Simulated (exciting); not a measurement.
## SnSe: the Sn L₃ edge from the Bethe–Salpeter equation

Wanted: the near-edge spectrum and the bound core excitons at the Sn L₃ edge of SnSe.

Program: exciting sodium. Level of theory: X-ray absorption, core-level Bethe-Salpeter equation, exchange and statically screened direct term, Tamm-Dancoff, all-electron LAPW+lo LDA. Results are calculated unless marked as measured.

## (1) The starting structure

The structure is cubic, space group Fm-3m (No. 225). The conventional cell has a = 6.020 Å, b = 6.020 Å, c = 6.020 Å, α = 90.00°, β = 90.00°, γ = 90.00°. Nearest to Sn lie 6 Se at 3.01 Å. Se has 6 Sn at 3.01 Å nearest. Farther neighbours and most contacts between anions are not listed.

Coordinates:

```
Sn Se
1.0
     0.00000    3.01000    3.01000
     3.01000    0.00000    3.01000
     3.01000    3.01000    0.00000
Sn Se
1 1
Direct
  0.00000 0.00000 0.00000
  0.50000 0.50000 0.50000
```

Differences between curves are given as r.m.s. difference over r.m.s. height.

## (2) The self-consistent potential

The species files are the program's own, with muffin-tin radii set in the input.

Input file input.xml:

```
<input>
  <title>SnSe</title>
  <structure speciespath="." autormt="false" epslat="1.0e-5">
    <crystal>
      <basevect>0.0000000000 5.6880756341 5.6880756341</basevect>
      <basevect>5.6880756341 0.0000000000 5.6880756341</basevect>
      <basevect>5.6880756341 5.6880756341 0.0000000000</basevect>
    </crystal>
    <species speciesfile="Sn.xml" rmt="2.300">
      <atom coord="0.0000000000 0.0000000000 0.0000000000"/>
    </species>
    <species speciesfile="Se.xml" rmt="2.300">
      <atom coord="0.5000000000 0.5000000000 0.5000000000"/>
    </species>
  </structure>
  <groundstate do="fromscratch" xctype="LDA_PW" ngridk="4 4 4" rgkmax="7" gmaxvr="14" nempty="8" swidth="0.001" maxscl="100" epsengy="1e-5"/>
</input>
```

On the command line:

```bash
$ OMP_NUM_THREADS=1 mpirun -n 2 exciting
```

The log of the run:

```text
EXCITING SODIUM started
********************************************************************************
* Ground-state run starting from atomic densities                              *
********************************************************************************
+ Starting initialization                                                      +
 Lattice vectors (cartesian) :
      0.0000000000      5.6880756341      5.6880756341
      5.6880756341      0.0000000000      5.6880756341
      5.6880756341      5.6880756341      0.0000000000
 Reciprocal lattice vectors (cartesian) :
     -0.5523120394      0.5523120394      0.5523120394
      0.5523120394     -0.5523120394      0.5523120394
      0.5523120394      0.5523120394     -0.5523120394
 Unit cell volume                           :     368.0663236356
 Brillouin zone volume                      :       0.6739280328
 Species :    1 (Sn)
     parameters loaded from                 :    Sn.xml
     name                                   :    tin
     nuclear charge                         :     -50.00000000
     electronic charge                      :      50.00000000
     atomic mass                            :  216395.09200000
     muffin-tin radius                      :       2.30000000
     # of radial points in muffin-tin       :     400
     atomic positions (lattice) :
       1 :   0.00000000  0.00000000  0.00000000
 Species :    2 (Se)
     parameters loaded from                 :    Se.xml
     name                                   :    selenium
     nuclear charge                         :     -34.00000000
     electronic charge                      :      34.00000000
     atomic mass                            :  143935.27480000
     muffin-tin radius                      :       2.30000000
     # of radial points in muffin-tin       :     350
     atomic positions (lattice) :
       1 :   0.50000000  0.50000000  0.50000000
 Total number of atoms per unit cell        :       2
 Spin treatment                             :    spin-unpolarised
 Number of Bravais lattice symmetries       :      48
 Number of crystal symmetries               :      48
 k-point grid                               :       4    4    4
 Total number of k-points                   :       8
 k-point set is reduced with crystal symmetries
 R^MT_min * |G+k|_max (rgkmax)              :       7.00000000
 Species with R^MT_min                      :       1 (Sn)
 Maximum |G+k| for APW functions            :       3.04347826
 Maximum |G| for potential and density      :      14.00000000
 G-vector grid sizes                        :      36    36    36
 Total number of G-vectors                  :   16889
 Maximum angular momentum used for
     APW functions                          :       8
     computing H and O matrix elements      :       8
     potential and density                  :       8
     inner part of muffin-tin               :       2
 Total nuclear charge                       :     -84.00000000
 Total electronic charge                    :      84.00000000
 Total core charge                          :      48.00000000
 Total valence charge                       :      36.00000000
 Number of empty states                     :       8
 Total number of valence states             :      27
 Maximum Hamiltonian size                   :     221
 Maximum number of plane-waves              :     190
 Total number of local-orbitals             :      31
 Exchange-correlation type                  :       3
     Perdew-Wang, Phys. Rev. B 45, 13244 (1992)
 Smearing scheme                            :    Gaussian
 Smearing width                             :       0.00100000
 Using multisecant Broyden potential mixing
+ Ending initialization                                                        +
********************************************************************************
* Groundstate module started                                                   *
********************************************************************************
 Output level for this task is set to normal
+ Self-consistent loop started                                                 +
 Density and potential initialised from atomic data
+ SCF iteration number :    1                                                  +
 Total energy                               :     -8598.70509921
 _______________________________________________________________
 Fermi energy                               :         0.19897239
 Kinetic energy                             :      8983.36174592
 Coulomb energy                             :    -17337.29222021
 Exchange energy                            :      -236.91113673
 Correlation energy                         :        -7.86348818
 DOS at Fermi energy (states/Ha/cell)       :         0.00000000
 Electron charges :
     core                                   :        48.00000000
     core leakage                           :         0.00052117
     valence                                :        36.00000000
     interstitial                           :         4.48898638
     charge in muffin-tin spheres :
                  atom     1    Sn          :        47.19413632
                  atom     2    Se          :        32.31687731
     total charge in muffin-tins            :        79.51101362
     total charge                           :        84.00000000
 Estimated fundamental gap                  :         0.01574179
        valence-band maximum at    3      0.5000  0.0000  0.0000
     conduction-band minimum at    3      0.5000  0.0000  0.0000
[... further iterations ...]
| Convergence targets achieved. Performing final SCF iteration                 +
 Total energy                               :     -8600.88550840
 _______________________________________________________________
 Fermi energy                               :         0.19133322
 Kinetic energy                             :      8981.81042282
 Coulomb energy                             :    -17337.92120862
 Exchange energy                            :      -236.91230598
 Correlation energy                         :        -7.86241662
 DOS at Fermi energy (states/Ha/cell)       :         0.00000000
 Electron charges :
     core                                   :        48.00000000
     core leakage                           :         0.00051662
     valence                                :        36.00000000
     interstitial                           :         4.57800315
     charge in muffin-tin spheres :
                  atom     1    Sn          :        47.28744154
                  atom     2    Se          :        32.13455530
     total charge in muffin-tins            :        79.42199685
     total charge                           :        84.00000000
 Estimated fundamental gap                  :         0.02146695
        valence-band maximum at    3      0.5000  0.0000  0.0000
     conduction-band minimum at    3      0.5000  0.0000  0.0000
+ Self-consistent loop stopped                                                 +
 STATE.OUT is written
********************************************************************************
* Groundstate module stopped                                                   *
********************************************************************************
 Total time spent (seconds)                 :        32.33
- CAUTION! Warnings have been written in file WARNING.OUT !                    -
| EXCITING SODIUM stopped                                                      =
```

Wall time 34 s (2 MPI ranks of Intel Xeon at 2.50GHz (Skylake/Cascade Lake), shared host).

The warnings file holds hints only, no warning.

The mesh shows a gap of 0.58 eV. Core levels (Dirac, from the valence top):

```tsv
atom	level	energy (eV)
Sn	2s1/2	-4367.5
Sn	2p1/2	-4081.7
Sn	2p3/2	-3851.3
Sn	3s1/2	-838.7
Sn	3p1/2	-722.4
Sn	3p3/2	-680.4
Sn	3d3/2	-474.0
Sn	3d5/2	-465.3
Sn	4s1/2	-129.0
```

## (3) A richer basis for the empty states

Each species file gets more local orbitals, built from u and its energy derivative at 0.15 Ha and u at 0.9 Ha.

input.xml is that of step 2.

Input file SPECIES.xml, added lines:

```
<lo l="L">  <!-- L = 0, 1, 2 -->
  <wf matchingOrder="0" trialEnergy="0.1500" searchE="false"/>
  <wf matchingOrder="1" trialEnergy="0.1500" searchE="false"/>
  <wf matchingOrder="0" trialEnergy="0.9000" searchE="false"/>
</lo>
```

On the command line:

```bash
$ OMP_NUM_THREADS=1 mpirun -n 2 exciting
```

The log of the run:

```text
EXCITING SODIUM started
********************************************************************************
* Ground-state run starting from atomic densities                              *
********************************************************************************
+ Starting initialization                                                      +
[... lattice and species ...]
 Spin treatment                             :    spin-unpolarised
 Number of Bravais lattice symmetries       :      48
[...]
+ Self-consistent loop stopped                                                 +
 STATE.OUT is written
********************************************************************************
* Groundstate module stopped                                                   *
********************************************************************************
 Total time spent (seconds)                 :        32.58
- CAUTION! Warnings have been written in file WARNING.OUT !                    -
| EXCITING SODIUM stopped                                                      =
[key lines of the parts left out:]
Total energy                               :     -8600.88577743
Fermi energy                               :         0.19149395
```

Run time: 34 s. Hardware: 2 MPI ranks.

Against the first ground state the total energy moves by -4 meV an atom and the gap by 0.00 eV.

(Continued in part 2 of 3.)

[Banner, clock and machine lines of the logs are left out without a mark of their own.]

[Logs are printed without paths, hosts, clocks, repeated set-up lines and the standing remarks that a program may print on its own settings, such as how far it seeks lower states.]

[Hosts, paths, dates, database ids (printed as entryN), source tags and the programs' standing remarks are cut or masked in the printed files.]
